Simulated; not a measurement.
**Angle-resolved view of the (110) face of bcc Na (6-atom slab)**

How far below the vacuum do the levels of the (110) face of bcc Na (6-atom slab) lie, and where along the normal do they sit?

Main program and level: unnamed code; DFT, PBEsol, plane-wave PAW, default files, scalar-relativistic.

## (1) The starting structure

The cell holds 6 atoms: 6 Na. Cell: a = 3.708 Å, b = 6.056 Å, c = 28.139 Å, α = 90.0°, β = 90.0°, γ = 144.7°. It derives from Na. How the cell was made: stoichiometric; both faces alike. Regions: L1, 1 atom (1 Na); L2, 1 atom (1 Na); L3, 1 atom (1 Na); rest, 3 atoms (3 Na). Vacuum lies along c.

## (2) Relaxation

The cut or typed positions aren't at rest, and spectra shift with geometry, so the relaxation comes first. 2 atoms are held to stand for the bulk.

File input.yaml:

```yaml
crystal:
  lattice:
    - [3.708320779, 0.0, 0.0]
    - [-4.9444277053, 3.4962383595, 0.0]
    - [0.0, 0.0, 28.1391561852]
  atoms:
    - { symbol: Na, position: [1.0, 1.0, 0.769005156] }
    - { symbol: Na, position: [1.0, 0.5, 0.661403093] }
    - { symbol: Na, position: [1.0, 1.0, 0.553801031] }
    - { symbol: Na, position: [1.0, 0.5, 0.446198969] }
    - { symbol: Na, position: [1.0, 1.0, 0.338596907] }
    - { symbol: Na, position: [1.0, 0.5, 0.230994844] }
kpoints:
  mp_grid: { grid: [14, 14, 1] }
scf:
  occupations: { method: fermi_dirac, width: 0.05 }
  n_extra_bands: 8
hamiltonian:
  xc: pbesol
  pseudopotentials: { kind: paw }
output:
  forces: true
  write_potential: true
  volumetric_format: []
relax:
  f_tol: 0.03
  max_steps: 45
  constraints: [{ sites: [2, 3] }]
```

Command:

```
$ dft run input.yaml --threads 4 --pin off --max-ram 10240MiB --backend cpu --events-out ev --progress --plain --runs-dir out
```

Numbers of over 12 decimals in the logs are rounded to 6 here.

Log:

```text
scf.n_extra_bands = 8 over 27 filled bands (N_el = 54.0): the run solves 35 bands
Engine: dft, x86_64-unknown-linux-gnu
Pseudopotentials: kind: paw
Pseudopotential: Na, paw, valence charge 9, recommended cutoff 420 eV (normal), Na.paw
Functional definition: PBEsol
  exchange = pbesol_x
  correlation = pbesol_c
Crystal: 6 atoms, lattice volume = 364.829 Å³
Basis set: ecut = 420 eV, 7143 PW (Γ), exchange–correlation on 50×90×384 points (8 copies of the dense FFT grid, shifted against one another)
Bands: 35, of which v1, the nominal top of the filled ones, is band 27 counted from 1 (26 counted from 0)
Symmetry: 8 space group operations
Space group: Cmme (ITA 67), of the structure as read, at distance tolerance 7.1e-5 Å
k-points: 57 of 196
Non-local potential: Na, projectors of the file, l = 0: 3, l = 1: 2, l = 2: 1
PAW form: soft (Blöchl's): semilocal exchange-correlation on the pseudo side does not see the compensation charge
PAW frozen core: Na, regenerated for the run's functional, and the local potential with it (the file was generated under x = pbe(κ = 0.804, μ = 0.219515), c = pbe(β = 0.066725))
PAW one-centre angular grid: Na, 110 points (default); XC on 64 Gauss nodes
Initial density: superposition of atomic densities (neutral atoms: chi_scale 0, normalization atom), corrected by the library's trained network
Initial wavefunctions: pseudopotential atomic-orbital guess
Functional: x = pbesol(κ = 0.804, μ = 0.123457), c = pbesol(β = 0.046)
SCF iter   1: F=—  HF=-8854.907478 eV  |F-HF|=—  |Δ(HF+E_count)|=         —  Δρ=2.62e-3  dr2=1.57e0  ethr=1.77e-3  ⟨swp⟩=10.5  Hψ=10561  notcnv=0  defer=16
preconditioner: auto → LDOS  [metal: Δε(μ)=0.032 eV  Ē_g=3.337 eV  σ=0.050 eV  W_gap=0.16  n_scr=44 (ndim 8)  ℏωp=4.8 eV  f_vac=0.329  D(μ)=2.88/eV (n_scr^D=10)  β→1.0]
SCF iter   2: F=—  HF=-8854.831819 eV  |F-HF|=—  |Δ(HF+E_count)|=   7.57e-2  Δρ=1.08e-3  dr2=1.94e-2  ethr=1.77e-3  ⟨swp⟩=1.4  Hψ=2505  notcnv=0  defer=22
SCF iter   3: F=—  HF=-8854.830426 eV  |F-HF|=—  |Δ(HF+E_count)|=   1.39e-3  Δρ=4.95e-4  dr2=8.94e-4  ethr=3.60e-5  ⟨swp⟩=2.7  Hψ=3412  notcnv=0  defer=69
SCF iter   4: F=—  HF=-8854.830115 eV  |F-HF|=—  |Δ(HF+E_count)|=   3.11e-4  Δρ=9.60e-5  dr2=8.72e-5  ethr=1.66e-6  ⟨swp⟩=2.0  Hψ=3244  notcnv=0  defer=68
iter 5 did not close the SCF: its close was put off for the readings that it lacked (scf_convergence_deferred on its scf_iter line)
SCF iter   5: F=-8854.830099 eV  HF=-8854.830103 eV  |F-HF|=4.02e-6  |Δ(HF+E_count)|=   1.15e-5  Δρ=1.62e-5  dr2=6.59e-6  ethr=1.62e-7  ⟨swp⟩=2.8  Hψ=3476  notcnv=0  defer=68
SCF iter   6: F=-8854.830103 eV  HF=-8854.830103 eV  |F-HF|=3.29e-8  |Δ(HF+E_count)|=   3.97e-8  Δρ=3.38e-6  dr2=1.30e-7  ethr=1.22e-8  ⟨swp⟩=7.8  Hψ=12491  notcnv=0
SCF 1 converged in 6 iterations: F = -8854.830103 eV  dr2 = 1.30e-7
  greatest PAW one-centre occupation: 0.999 electrons in one spin orbital (limit 2), on the Na atom at site 5 (counted from 0), in its partial waves of l = 0
relax step   1: F+E_penalty+E_count = -8854.83010310 eV  Δ(F+E_penalty+E_count) = +0.000e0 eV  max|allowed force component| = 6.974e-2 eV/Å  Δτ_max = 0.0000 Å  (6 SCF iters, dr2 threshold 2.25e-5 eV, accepted)
Initial density: handed on by an earlier stage of this run
Initial wavefunctions: those handed on with the density
iter 1 solved again at ethr=2.86e-5 eV; its pass at ethr=3.10e-3 eV (dr2=1.55e-2 eV) is discarded
SCF iter   1: F=—  HF=-8854.838515 eV  |F-HF|=—  |Δ(HF+E_count)|=         —  Δρ=3.23e-4  dr2=8.15e-3  ethr=2.86e-5  ⟨swp⟩=1.6  Hψ=6868  notcnv=0  defer=63
preconditioner: auto → LDOS  [metal: Δε(μ)=0.007 eV  Ē_g=3.287 eV  σ=0.050 eV  W_gap=0.03  n_scr=44 (ndim 8)  ℏωp=4.8 eV  f_vac=0.338  D(μ)=3.03/eV (n_scr^D=10)  β→1.0]
SCF iter   2: F=—  HF=-8854.837996 eV  |F-HF|=—  |Δ(HF+E_count)|=   5.19e-4  Δρ=6.52e-5  dr2=4.07e-5  ethr=1.51e-5  ⟨swp⟩=1.4  Hψ=1951  notcnv=0  defer=63
SCF iter   3: F=—  HF=-8854.838080 eV  |F-HF|=—  |Δ(HF+E_count)|=   8.46e-5  Δρ=2.09e-5  dr2=4.07e-6  ethr=7.53e-8  ⟨swp⟩=1.9  Hψ=2173  notcnv=0  defer=63
SCF iter   4: F=—  HF=-8854.838081 eV  |F-HF|=—  |Δ(HF+E_count)|=   6.80e-7  Δρ=1.52e-5  dr2=7.47e-7  ethr=7.55e-9  ⟨swp⟩=2.0  Hψ=3457  notcnv=0  defer=63
SCF iter   5: F=—  HF=-8854.838081 eV  |F-HF|=—  |Δ(HF+E_count)|=   2.59e-7  Δρ=2.94e-6  dr2=1.29e-7  ethr=1.38e-9  ⟨swp⟩=2.0  Hψ=3339  notcnv=0  defer=63
SCF iter   6: F=-8854.838081 eV  HF=-8854.838081 eV  |F-HF|=5.28e-11  |Δ(HF+E_count)|=   6.72e-9  Δρ=7.73e-7  dr2=5.42e-9  ethr=1.85e-10  ⟨swp⟩=7.4  Hψ=9937  notcnv=0
SCF 2 converged in 6 iterations: F = -8854.838081 eV  dr2 = 5.42e-9
relax step   2: F+E_penalty+E_count = -8854.83808078 eV  Δ(F+E_penalty+E_count) = -7.978e-3 eV  max|allowed force component| = 6.067e-2 eV/Å  Δτ_max = 0.0689 Å  (6 SCF iters, accepted)
SCF iter   1: F=—  HF=-8854.855831 eV  |F-HF|=—  |Δ(HF+E_count)|=         —  Δρ=8.68e-4  dr2=4.96e-2  ethr=1.05e-3  ⟨swp⟩=5.3  Hψ=5537  notcnv=0  defer=21
preconditioner: auto → LDOS  [metal: Δε(μ)=0.063 eV  Ē_g=3.338 eV  σ=0.050 eV  W_gap=0.30  n_scr=44 (ndim 8)  ℏωp=4.8 eV  f_vac=0.350  D(μ)=2.42/eV (n_scr^D=8)  β→1.0]
SCF iter   2: F=—  HF=-8854.853100 eV  |F-HF|=—  |Δ(HF+E_count)|=   2.73e-3  Δρ=2.53e-4  dr2=6.51e-3  ethr=9.19e-5  ⟨swp⟩=1.8  Hψ=2575  notcnv=0  defer=55
SCF iter   3: F=—  HF=-8854.852896 eV  |F-HF|=—  |Δ(HF+E_count)|=   2.04e-4  Δρ=9.21e-5  dr2=9.20e-5  ethr=1.21e-5  ⟨swp⟩=1.4  Hψ=1977  notcnv=0  defer=55
SCF iter   4: F=—  HF=-8854.852991 eV  |F-HF|=—  |Δ(HF+E_count)|=   9.52e-5  Δρ=5.06e-5  dr2=6.19e-6  ethr=1.70e-7  ⟨swp⟩=2.0  Hψ=3117  notcnv=0  defer=55
SCF iter   5: F=—  HF=-8854.852990 eV  |F-HF|=—  |Δ(HF+E_count)|=   1.71e-6  Δρ=1.79e-5  dr2=1.12e-6  ethr=1.15e-8  ⟨swp⟩=2.0  Hψ=3575  notcnv=0  defer=55
SCF iter   6: F=-8854.852989 eV  HF=-8854.852989 eV  |F-HF|=4.80e-9  |Δ(HF+E_count)|=   3.00e-7  Δρ=2.53e-6  dr2=8.71e-8  ethr=1.85e-10  ⟨swp⟩=6.4  Hψ=12269  notcnv=0
SCF 3 converged in 6 iterations: F = -8854.852989 eV  dr2 = 8.71e-8
relax step   3: F+E_penalty+E_count = -8854.85298927 eV  Δ(F+E_penalty+E_count) = -1.491e-2 eV  max|allowed force component| = 1.419e-2 eV/Å  Δτ_max = 0.1946 Å  (6 SCF iters, accepted)
[...]
relax step   4: F+E_penalty+E_count = -8854.85505544 eV  Δ(F+E_penalty+E_count) = -2.066e-3 eV  max|allowed force component| = 1.558e-2 eV/Å  Δτ_max = 0.1444 Å  (6 SCF iters, accepted)
SCF iter   1: F=—  HF=-8854.855774 eV  |F-HF|=—  |Δ(HF+E_count)|=         —  Δρ=2.23e-4  dr2=4.18e-3  ethr=7.22e-5  ⟨swp⟩=3.9  Hψ=4048  notcnv=0  defer=66
preconditioner: auto → LDOS  [metal: Δε(μ)=0.062 eV  Ē_g=3.342 eV  σ=0.050 eV  W_gap=0.30  n_scr=44 (ndim 8)  ℏωp=4.8 eV  f_vac=0.359  D(μ)=2.36/eV (n_scr^D=8)  β→1.0]
SCF iter   2: F=—  HF=-8854.855560 eV  |F-HF|=—  |Δ(HF+E_count)|=   2.14e-4  Δρ=4.36e-5  dr2=1.05e-4  ethr=7.73e-6  ⟨swp⟩=1.0  Hψ=2451  notcnv=0  defer=66
SCF iter   3: F=—  HF=-8854.855559 eV  |F-HF|=—  |Δ(HF+E_count)|=   1.30e-6  Δρ=1.54e-5  dr2=4.72e-6  ethr=1.94e-7  ⟨swp⟩=1.8  Hψ=2022  notcnv=0  defer=66
SCF iter   4: F=—  HF=-8854.855616 eV  |F-HF|=—  |Δ(HF+E_count)|=   5.76e-5  Δρ=6.73e-6  dr2=3.58e-7  ethr=8.74e-9  ⟨swp⟩=1.8  Hψ=2164  notcnv=0  defer=66
SCF iter   5: F=-8854.855616 eV  HF=-8854.855616 eV  |F-HF|=5.26e-8  |Δ(HF+E_count)|=   4.92e-8  Δρ=2.57e-6  dr2=5.66e-8  ethr=1.85e-10  ⟨swp⟩=7.9  Hψ=11578  notcnv=0
SCF 5 converged in 5 iterations: F = -8854.855616 eV  dr2 = 5.66e-8
relax step   5: F+E_penalty+E_count = -8854.85561636 eV  Δ(F+E_penalty+E_count) = -5.609e-4 eV  max|allowed force component| = 2.951e-3 eV/Å  Δτ_max = 0.0401 Å  (5 SCF iters, accepted)
NSCF: frozen V_eff on 57 k-points
the band table was solved once a step of the walk had ended and its energy, with any forces and stress, was formed, with the checks that follow a solve (10650 applications of the Hamiltonian). They found nothing against the state; the energy, forces and stress were not computed again (output.eigenvalues in the input reference)
WARN: The output density's exchange-correlation potential varies sharply where the density is thin. Do not read a vacuum level from v_tot or v_xc, or from such a field of the output density. On a cell that repeats whose density bears no net charge and no dipole along the vacuum's axis use v_es (v_loc + v_h of the components); under efield.dipole_correction with no amplitude use v_es + v_field, which holds any externa [...]
SCF converged after 5 iterations
Free energy (F): -8854.855616 eV
Harris-Foulkes:  -8854.855616 eV  (|F-HF|=5.26e-8)
Internal energy: -8854.835181 eV  (E = F + TS)
E sigma→0 (E₀):  -8854.845399 eV
Entropy (-TS):   -0.020436 eV (-3.406 meV/atom)
Fermi energy:    0.018919 eV
--- Per-component energies (eV) ---
  E_band       = -1535.689780
  E_kinetic    = 720.449121
  E_local      = -23219.188665  (includes V_loc(G=0)·N_el)
  E_nonlocal   = 695.035281
  E_hartree    = 10396.819467
  E_xc         = -225.187113
  E_vxc        = -291.041894  (∫ρ·V_xc dr)
  E_paw        = -1520.758245  (= ΣΔE_a)
  E_vpaw       = -234.548727  (= ΣTr[D̂ρ^β])
  E_aug_tail   = -0.000160  (compensation charges beyond the density's cutoff)
  E_ewald      = 4297.666970
  E_core_change = 0.328163  (= ΣΔE_core)
  E_smearing   = -0.020436  (= −TS)
  E_closure    = -0.000000  (closes the sum)
  Σ components = -8854.855616   (vs F -8854.855616, Δ=0.00e0)
--- Forces (eV/Å), atoms counted from 1 ---
  atom   1  Na     0.00000000     0.00000000     0.00170175
  atom   2  Na     0.00000000    -0.00000000    -0.00295137
  atom   3  Na     0.00000000    -0.00000000    -0.05183485
  atom   4  Na     0.00000000     0.00000000     0.05183485
  atom   5  Na     0.00000000     0.00000000     0.00295137
  atom   6  Na    -0.00000000    -0.00000000    -0.00170175
  max |Σ_I F_I| component: 2.60e-18 eV/Å
--- Band table (eV; the first three rows and the last of 57) ---
  k-point 0: bands = [... 23 lower, -24.7595, -3.1103, -2.8629, -2.3355, -1.6726, -0.8125, 0.1018, 0.8774, ... 4 higher]
  k-point 1: bands = [... 23 lower, -24.7601, -3.0457, -2.7986, -2.2717, -1.6093, -0.7501, 0.1634, 0.9364, ... 4 higher]
  k-point 2: bands = [... 23 lower, -24.7614, -2.8523, -2.6059, -2.0806, -1.4200, -0.5633, 0.3475, 1.1135, ... 4 higher]
  k-point 56: bands = [... 23 lower, -24.7711, 0.7594, 0.9723, 1.2165, 1.4574, 1.4690, 1.9831, 2.0689, ... 4 higher]
--- Relaxed structure (5 steps of the walk, 5 accepted, 0 SCFs on fresh bases) ---
  F+E_penalty+E_count = -8854.85561636 eV   max|allowed force component| = 2.951e-3 eV/Å
  atoms:
    - { symbol: Na, position: [1.000000, 1.000000, 0.755765] }
    - { symbol: Na, position: [1.0, 0.500000, 0.655732] }
    - { symbol: Na, position: [1.000000, 1.000000, 0.553801] }
    - { symbol: Na, position: [1.0, 0.500000, 0.446198969] }
    - { symbol: Na, position: [1.000000, 1.000000, 0.344268] }
    - { symbol: Na, position: [1.0, 0.500000, 0.244235] }
```

The job ended after 22 s (4 threads of Intel Xeon Platinum 8488C (Sapphire Rapids), shared host; peak memory 1.1 GiB; 86 s of CPU time).

Relaxation path:

```
step  energy less that of the first step (eV)  largest force component (eV/Å)
   1                                   0.0000                          0.0697
   2                                  -0.0080                          0.0607
   3                                  -0.0229                          0.0142
   4                                  -0.0250                          0.0156
   5                                  -0.0255                          0.0030
```

Forces are held to the 8 operations that the run works with; a distortion that breaks them can't arise in this run.

The atoms that moved most (Å):

```
atom     dx     dy      dz  length
 Na1  0.000  0.000  -0.373   0.373
 Na6  0.000  0.000   0.373   0.373
 Na5  0.000  0.000   0.160   0.160
 Na2  0.000  0.000  -0.160   0.160
```

The relaxed structure:

```xyz
6
Lattice="3.7083 0.0000 0.0000 -4.9444 3.4962 0.0000 0.0000 0.0000 28.1392" Properties=species:S:1:pos:R:3
Na   -1.2361    3.4962   21.2666
Na    1.2361    1.7481   18.4517
Na   -1.2361    3.4962   15.5835
Na    1.2361    1.7481   12.5557
Na   -1.2361    3.4962    9.6874
Na    1.2361    1.7481    6.8726
```

Numbers from this step:

```yaml
free_energy: -8854.8556 eV
energy_at_zero_smearing: -8854.8454 eV
smearing_term_ts: 0.02044 eV
fermi_energy: 0.01892 eV
symmetry_operations: 8
work_function_upper_face: 2.782 eV
work_function_lower_face: 2.782 eV
```

The relaxation ends 4.3 meV an atom lower, with a largest force component of 0.0030 eV/Å on the free atoms.

## (3) Bands by layer

The main run: bands along the zone's path, each state's share in the top and middle regions, the DOS and the planar potential.

File input.yaml:

```yaml
crystal:
  lattice:
    - [3.708320779, 0.0, 0.0]
    - [-4.9444277053, 3.4962383595, 0.0]
    - [0.0, 0.0, 28.1391561852]
  atoms:
    - { symbol: Na, position: [1.0, 1.0, 0.7557647094] }
    - { symbol: Na, position: [1.0, 0.5, 0.6557317095] }
    - { symbol: Na, position: [1.0, 1.0, 0.553801031] }
    - { symbol: Na, position: [1.0, 0.5, 0.446198969] }
    - { symbol: Na, position: [1.0, 1.0, 0.3442682905] }
    - { symbol: Na, position: [1.0, 0.5, 0.2442352906] }
kpoints:
  mp_grid: { grid: [18, 18, 1] }
scf:
  occupations: { method: fermi_dirac, width: 0.05 }
  n_extra_bands: 13
hamiltonian:
  xc: pbesol
  pseudopotentials: { kind: paw }
output:
  forces: true
  write_potential: true
  volumetric_format: []
  efg: { contact_densities: true }
  dos:
    projected: true
    de: 0.05
    e_range: [-30, 12]
    method: { smearing: { sigma: 0.15, scheme: gaussian } }
  eigenstates:
    kpoints:
      - [0.5, 0.0, 0.0]
      - [0.45833333, 0.0, 0.0]
      - [0.41666667, 0.0, 0.0]
      - [0.375, 0.0, 0.0]
      - [0.33333333, 0.0, 0.0]
      - [0.29166667, 0.0, 0.0]
      # [... 32 more points ...]
      - [0.05, 0.05, 0.0]
      - [0.025, 0.025, 0.0]
    e_range: [-8.0, 4.0]
    unfold:
      supercell_matrix: [[1, 0, 0], [0, 1, 0], [0, 0, 1]]
      layers:
        axis: 3
        edges: [0.102084, 0.294252, 0.449983, 0.550017, 0.705748, 0.897915]
```

Log:

```text
[...]
Crystal: 6 atoms, lattice volume = 364.829 Å³
Basis set: ecut = 420 eV, 7143 PW (Γ), exchange–correlation on 50×90×384 points (8 copies of the dense FFT grid, shifted against one another)
Bands: 40, of which v1, the nominal top of the filled ones, is band 27 counted from 1 (26 counted from 0)
Symmetry: 8 space group operations
[...]
k-points: 91 of 324
[...]
SCF iter   1: F=—  HF=-8854.902288 eV  |F-HF|=—  |Δ(HF+E_count)|=         —  Δρ=2.28e-3  dr2=9.60e-1  ethr=1.77e-3  ⟨swp⟩=9.6  Hψ=19881  notcnv=0  defer=200
[...]
SCF iter   7: F=-8854.850211 eV  HF=-8854.850211 eV  |F-HF|=7.23e-9  |Δ(HF+E_count)|=   4.20e-8  Δρ=1.34e-6  dr2=7.27e-9  ethr=1.85e-10  ⟨swp⟩=17.9  Hψ=25393  notcnv=0
SCF 1 converged in 7 iterations: F = -8854.850211 eV  dr2 = 7.27e-9
[...]
NSCF: frozen V_eff on 40 k-points
[...]
SCF converged after 7 iterations
Free energy (F): -8854.850211 eV
[...]
Internal energy: -8854.825832 eV  (E = F + TS)
E sigma→0 (E₀):  -8854.838022 eV
Entropy (-TS):   -0.024380 eV (-4.063 meV/atom)
Fermi energy:    0.031823 eV
[...]
--- Forces (eV/Å), atoms counted from 1 ---
  atom   1  Na     0.00000000     0.00000000     0.00543106
  atom   2  Na     0.00000000    -0.00000000    -0.00293993
  atom   3  Na     0.00000000    -0.00000000    -0.05134200
  atom   4  Na     0.00000000     0.00000000     0.05134200
  atom   5  Na     0.00000000     0.00000000     0.00293993
  atom   6  Na     0.00000000    -0.00000000    -0.00543106
  max |Σ_I F_I| component: 6.94e-18 eV/Å
--- PAW observables at the nuclei: V_zz in 10²¹ V/m², potentials from the cell's mean, atoms counted from 1 ---
  atom   1  Na V_zz =    +0.437944   η = 0.0045   by run symmetry: allowed
            electrostatic potential = -969.338841 V   contact ρ = 5878.581357 e/Å³
  atom   2  Na V_zz =    -0.037823   η = 0.7511   by run symmetry: allowed
            electrostatic potential = -969.597683 V   contact ρ = 5878.327186 e/Å³
  atom   3  Na V_zz =    +0.025526   η = 0.8683   by run symmetry: allowed
            electrostatic potential = -969.564676 V   contact ρ = 5878.264809 e/Å³
  atom   4  Na V_zz =    +0.025526   η = 0.8683   by run symmetry: allowed
            electrostatic potential = -969.564676 V   contact ρ = 5878.264809 e/Å³
  atom   5  Na V_zz =    -0.037823   η = 0.7511   by run symmetry: allowed
            electrostatic potential = -969.597683 V   contact ρ = 5878.327186 e/Å³
  atom   6  Na V_zz =    +0.437944   η = 0.0045   by run symmetry: allowed
            electrostatic potential = -969.338841 V   contact ρ = 5878.581357 e/Å³
--- Band table (eV; the first three rows and the last of 91) ---
  k-point 0: bands = [... 23 lower, -24.7632, -3.1164, -2.8676, -2.3403, -1.6765, -0.8154, 0.0998, 0.8755, ... 9 higher]
  k-point 1: bands = [... 23 lower, -24.7635, -3.0773, -2.8286, -2.3017, -1.6382, -0.7777, 0.1371, 0.9112, ... 9 higher]
  k-point 2: bands = [... 23 lower, -24.7645, -2.9601, -2.7119, -2.1860, -1.5236, -0.6645, 0.2486, 1.0183, ... 9 higher]
  k-point 90: bands = [... 23 lower, -24.7756, 0.7534, 0.9676, 1.2104, 1.4524, 1.4643, 1.9782, 2.0648, ... 9 higher]
```

The job ended after 14 s (4 threads; peak memory 1.4 GiB).

This step gave:

```yaml
free_energy: -8854.8502 eV
energy_at_zero_smearing: -8854.8380 eV
smearing_term_ts: 0.02438 eV
fermi_energy: 0.03182 eV
zero_of_energy: Fermi level
share_of_occupied_states_in_no_projected_shell: 0.0055 of the occupied states in the window
dos_at_the_fermi_level: 2.957 states/eV/cell
work_function_upper_face: 2.778 eV
work_function_lower_face: 2.778 eV
```

(Part 1 of 3 ends here.)

[Logs are printed without paths, hosts, clocks, repeated set-up lines and the standing remarks that a program may print on its own settings, such as how far it seeks lower states.]

[Hosts, paths, dates, database ids (printed as entryN), source tags and the programs' standing remarks are cut or masked in the printed files.]

[Maps of the electrostatic potential energy from the program leave out the sawtooth potential of an applied field or a dipole correction, so their vacuum need not be flat; work functions include it.]
